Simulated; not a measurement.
**Collinear magnetic orders of Fe2C**

Aim: find out whether Fe2C carries moments, and which collinear order costs least.

Method: r²SCAN; plane-wave spin-polarised DFT, collinear, default PAW files, self-consistent single point.

Most raw output is cut from this account.

In doubt: warnings of the run leave room for a lower electronic state (step 5), so energies may not be the lowest and differences between runs may mislead; couplings from runs with rigid moments are approximate, which bears on exchange couplings and what follows from them.

## (1) Starting point

It takes space group Pnnm (No. 58, orthorhombic). Conventional cell: a = 4.271 Å, b = 4.722 Å, c = 2.835 Å, α = 90.00°, β = 90.00°, γ = 90.00°. Nearest to Fe lie 3 C at 1.92 to 1.94 Å. C has 6 Fe at 1.92 to 1.94 Å nearest. Farther neighbours are not listed.

## (2) Run 1 (ferro ++++)

The first start has every moment pointing the same way.

Contents of input.yaml:

```yaml
crystal:
  lattice:
    - [4.271, 0.0, 0.0]
    - [0.0, 4.722, 0.0]
    - [0.0, 0.0, 2.835]
  atoms:
    - { symbol: Fe, position: [0.252951, 0.658748, 0.0], spin: 2.8 }
    - { symbol: Fe, position: [0.747049, 0.341252, 0.0], spin: 2.8 }
    - { symbol: Fe, position: [0.247049, 0.158748, 0.5], spin: 2.8 }
    - { symbol: Fe, position: [0.752951, 0.841252, 0.5], spin: 2.8 }
    - { symbol: C, position: [0.0, 0.0, 0.0] }
    - { symbol: C, position: [0.5, 0.5, 0.5] }
magnetization:
  spin_polarized: true
kpoints:
  mp_grid: { grid: [8, 8, 12] }
hamiltonian:
  xc: r2scan
scf:
  occupations: { method: fermi_dirac, width: 0.05 }
checkpoint:
  write: ground.run
  compress: false
  write_wavefunctions: false
  write_every: 100000
```

Started as:

```console
$ dft run input.yaml --threads 4 --pin off --max-ram 8192MiB --backend cpu --events-out ev --progress --plain --runs-dir out
```

Run time: 60 s. Hardware: 4 threads of Arm Neoverse V2, shared host; peak memory 1.2 GiB; 3.8 min of CPU time.

Site moment by atom:

| atom | site moment (μB) |
| --- | --- |
| Fe1 | 1.94 |
| Fe2 | 1.94 |
| Fe3 | 1.94 |
| Fe4 | 1.94 |
| C5 | -0.17 |
| C6 | -0.17 |

The run ends ferromagnetic, with moments up to 1.94 μB.

## (3) Run 2 (antiferro +−−+)

Opposed moments come next; the k mesh has the same density, so that energies compare.

input.yaml, the sections that differ from step 2:

```yaml
crystal:
  lattice:
    - [4.271, 0.0, 0.0]
    - [0.0, 4.722, 0.0]
    - [0.0, 0.0, 2.835]
  atoms:
    - { symbol: Fe, position: [0.252951, 0.658748, 0.0], spin: 2.8 }
    - { symbol: Fe, position: [0.747049, 0.341252, 0.0], spin: -2.8 }
    - { symbol: Fe, position: [0.247049, 0.158748, 0.5], spin: -2.8 }
    - { symbol: Fe, position: [0.752951, 0.841252, 0.5], spin: 2.8 }
    - { symbol: C, position: [0.0, 0.0, 0.0] }
    - { symbol: C, position: [0.5, 0.5, 0.5] }
# magnetization, kpoints, hamiltonian, scf, checkpoint: as in step 2
```

It took 1.7 min on 4 threads; peak memory 1.1 GiB; 6.8 min of CPU time.

Site moment by atom:

| atom | site moment (μB) |
| --- | --- |
| Fe1 | 2.00 |
| Fe2 | -2.00 |
| Fe3 | -2.00 |
| Fe4 | 2.00 |
| C5 | 0.00 |
| C6 | 0.00 |

The run ends antiferromagnetic, with moments up to 2.00 μB, 73.8 meV an atom above the first run in free energy.

## (4) Order 3, typed as antiferro ++−−

The density is converged from the given moments; the state reached depends on that start.

input.yaml, the sections that differ from step 3:

```yaml
crystal:
  lattice:
    - [4.271, 0.0, 0.0]
    - [0.0, 4.722, 0.0]
    - [0.0, 0.0, 2.835]
  atoms:
    - { symbol: Fe, position: [0.252951, 0.658748, 0.0], spin: 2.8 }
    - { symbol: Fe, position: [0.747049, 0.341252, 0.0], spin: 2.8 }
    - { symbol: Fe, position: [0.247049, 0.158748, 0.5], spin: -2.8 }
    - { symbol: Fe, position: [0.752951, 0.841252, 0.5], spin: -2.8 }
    - { symbol: C, position: [0.0, 0.0, 0.0] }
    - { symbol: C, position: [0.5, 0.5, 0.5] }
# magnetization, kpoints, hamiltonian, scf, checkpoint: as in step 3
```

It took 77 s on 4 threads; peak memory 1.5 GiB.

Site moment by atom:

| atom | site moment (μB) |
| --- | --- |
| Fe1 | 2.08 |
| Fe2 | 2.08 |
| Fe3 | -2.08 |
| Fe4 | -2.08 |
| C5 | 0.05 |
| C6 | -0.05 |

The run ends antiferromagnetic, with moments up to 2.08 μB, 51.4 meV an atom above the first run in free energy.

## (5) Run 4 (antiferro q=(0,1/2,0) +−+−−+−+)

Wavevectors q are in fractions of the reciprocal vectors of the first cell as typed.

The cell is doubled to 12 atoms to hold this order.

Contents of input.yaml:

```yaml
crystal:
  lattice:
    - [4.271, 0.0, 0.0]
    - [0.0, 9.444, 0.0]
    - [0.0, 0.0, 2.835]
  atoms:
    - { symbol: Fe, position: [0.252951, 0.329374, 0.0], spin: 2.8 }
    - { symbol: Fe, position: [0.252951, 0.829374, 0.0], spin: -2.8 }
    - { symbol: Fe, position: [0.747049, 0.170626, 0.0], spin: 2.8 }
    - { symbol: Fe, position: [0.747049, 0.670626, 0.0], spin: -2.8 }
    - { symbol: Fe, position: [0.247049, 0.079374, 0.5], spin: -2.8 }
    - { symbol: Fe, position: [0.247049, 0.579374, 0.5], spin: 2.8 }
    - { symbol: Fe, position: [0.752951, 0.420626, 0.5], spin: -2.8 }
    - { symbol: Fe, position: [0.752951, 0.920626, 0.5], spin: 2.8 }
    - { symbol: C, position: [0.0, 0.0, 0.0] }
    - { symbol: C, position: [0.0, 0.5, 0.0] }
    - { symbol: C, position: [0.5, 0.25, 0.5] }
    - { symbol: C, position: [0.5, 0.75, 0.5] }
magnetization:
  spin_polarized: true
kpoints:
  mp_grid: { grid: [8, 4, 12] }
hamiltonian:
  xc: r2scan
scf:
  occupations: { method: fermi_dirac, width: 0.05 }
checkpoint:
  write: ground.run
  compress: false
  write_wavefunctions: false
  write_every: 100000
```

The job ended after 2.7 min (4 threads; peak memory 2.6 GiB).

The run ends antiferromagnetic, with moments up to 2.11 μB, 61.3 meV an atom above the first run in free energy.

## (6) The states side by side

Lowest of the starts tried; no proof of the ground state. Ranking, by row:

| typed order | final state | order kept | energy over the lowest (meV an atom) | energy (meV a magnetic atom) | largest moment (μB) | net moment (μB a cell) | atoms |
| --- | --- | --- | --- | --- | --- | --- | --- |
| ferro ++++ | ferromagnetic | yes | 0 | 0 | 1.944 | 7.668 | 6 |
| antiferro ++-- | antiferromagnetic | yes | 51.4 | 77.1 | 2.08 | 0 | 6 |
| antiferro q=(0,1/2,0) +-+--+-+ | antiferromagnetic | yes | 61.34 | 92.01 | 2.107 | 0 | 12 |
| antiferro +--+ | antiferromagnetic | yes | 73.83 | 110.7 | 2.001 | 0 | 6 |

## (7) Do the couplings give these energies?

Couplings from a run on the lowest state (rigid moments), the nearest shells, then any above a tenth of the largest J:

| pair | distance (Å) | mean J (meV) | range within the shell (meV) |
| --- | --- | --- | --- |
| Fe–Fe | 2.59 | -9.48 | 0 |
| Fe–Fe | 2.63 | 42.4 | 0 |
| Fe–Fe | 2.70 | 6.48 | 0 |
| Fe–Fe | 2.75 | 14.2 | 0 |
| Fe–Fe | 2.83 | 5.30 | 0 |
| Fe–Fe | 3.84 | 1.81 | 0 |
| Fe–Fe | 3.85 | -1.84 | 0 |
| Fe–Fe | 3.87 | -0.584 | 0 |
| Fe–Fe | 3.88 | 5.44 | 0 |

With E = −Σ J e·e over ordered pairs, summed pair by pair out to 6.87 Å, the orders cost (meV a magnetic atom):

| typed order | self-consistent | from the couplings |
| --- | --- | --- |
| ferro ++++ | 0.0 | 0.0 |
| antiferro ++-- | 77.1 | 180.5 |
| antiferro q=(0,1/2,0) +-+--+-+ | 92.0 | 158.5 |
| antiferro +--+ | 110.7 | 192.0 |

## (8) Results

```
lowest state found                : ferromagnetic (typed ferro ++++)
largest site moment in that state : 1.94 μB
net moment a cell in that state   : 7.67 μB
next state                        : antiferromagnetic, 77.1 meV a magnetic atom higher
```

**Reading.** Of the runs that finished, the ferromagnetic state from the start «ferro ++++» lies lowest, with moments up to 1.94 μB, 77 meV a magnetic atom below the next, an antiferromagnetic state. The couplings rank the orders otherwise than the self-consistent runs; why was not tested.

**Limits.** Only free energies at a smearing of 0.05 eV are compared; with states at the Fermi level the differences shift at zero width. Only 4 distinct end states were reached, which is no proof of the ground state: further patterns and wavevectors are not in the ranking. The cell is a database entry; whether it is the phase that this substance takes at low temperature was not checked, so the results belong to this structure alone.

[Logs and program files are shortened in this print: banners, set-up blocks, solver, clock and traceback lines can be left out without a mark of their own.]

[Logs are printed without paths, hosts, clocks, repeated set-up lines and the standing remarks that a program may print on its own settings, such as how far it seeks lower states.]

[Hosts, paths, dates, database ids (printed as entryN), source tags and the programs' standing remarks are cut or masked in the printed files.]

[Where a cell is said to come from a database of computed structures, the database is the Materials Project.]
